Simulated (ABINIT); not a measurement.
An input for ABINIT 10.8.3 (BaO (Fm-3m)):

```
acell 3*1.0 Angstrom
rprim 
  -0.000000000000 2.750000000000 2.750000000000
  2.750000000000 -0.000000000000 2.750000000000
  2.750000000000 2.750000000000 -0.000000000000
ntypat 2
znucl 56 8
natom 2
typat 1 2
xred 
  0.000000000000 0.000000000000 0.000000000000
  0.500000000000 0.500000000000 0.500000000000
pp_dirpath "pseudos"
pseudos "Ba.upf, O.upf"
ecut 36
ngkpt 4 4 4
nshiftk 1
shiftk 0 0 0
kptopt 1
chksymbreak 0
istwfk *1
occopt 1
irdwfk 1
optdriver 4
nband 75
gwcalctyp 27
ecutsigx 36
symsigma 0
nkptgw 8
kptgw 
  0.0000000000 0.0000000000 0.0000000000
  0.2500000000 0.0000000000 0.0000000000
  0.5000000000 0.0000000000 0.0000000000
  0.2500000000 0.2500000000 0.0000000000
  0.5000000000 0.2500000000 0.0000000000
  -0.2500000000 0.2500000000 0.0000000000
  0.5000000000 0.5000000000 0.0000000000
  -0.2500000000 0.5000000000 0.2500000000
bdgw 
  1 14
  1 14
  1 14
  1 14
  1 14
  1 14
  1 14
  1 14
ecuteps 5
irdscr 1
irdqps 1
rhoqpmix 0.3
indata_prefix "in"
outdata_prefix "out"
tmpdata_prefix "tmp"
```

The database entry behind the starting cell differs from later determinations by our own check (about 0.7 % short), so it need not match the best structure at ambient conditions.

```sh
OMP_NUM_THREADS=1 mpirun -n 8 abinit run.abi > log
```

**Question.** Estimate wall time and host memory on 8 MPI ranks of Intel Xeon 6975P-C (Granite Rapids), shared host.

It took 15 s; on shared hardware allow 7.7 s to 31 s. Peak host memory was 2.0 GiB.

[Paths, hosts, dates, memory and timing lines, banners, echoed tables and standing remarks are left out of the program output.]

[Logs are printed without paths, hosts, clocks, repeated set-up lines and the standing remarks that a program may print on its own settings, such as how far it seeks lower states.]

[Runs of the session that timed out or met a known fault of the program may be left out.]

[Hosts, paths, dates, database ids (printed as entryN), source tags and the programs' standing remarks are cut or masked in the printed files.]

[G0W0 gaps are taken among the corrected bands and points alone; a level outside them can change the order at an edge.]

[Where the unnamed code stands beside ABINIT at settings called matched, ABINIT's density can come from a denser mesh and the files from another edition; pairs whose starting gaps differed by over 0.03 eV were left out, so agreement reads better than it is.]
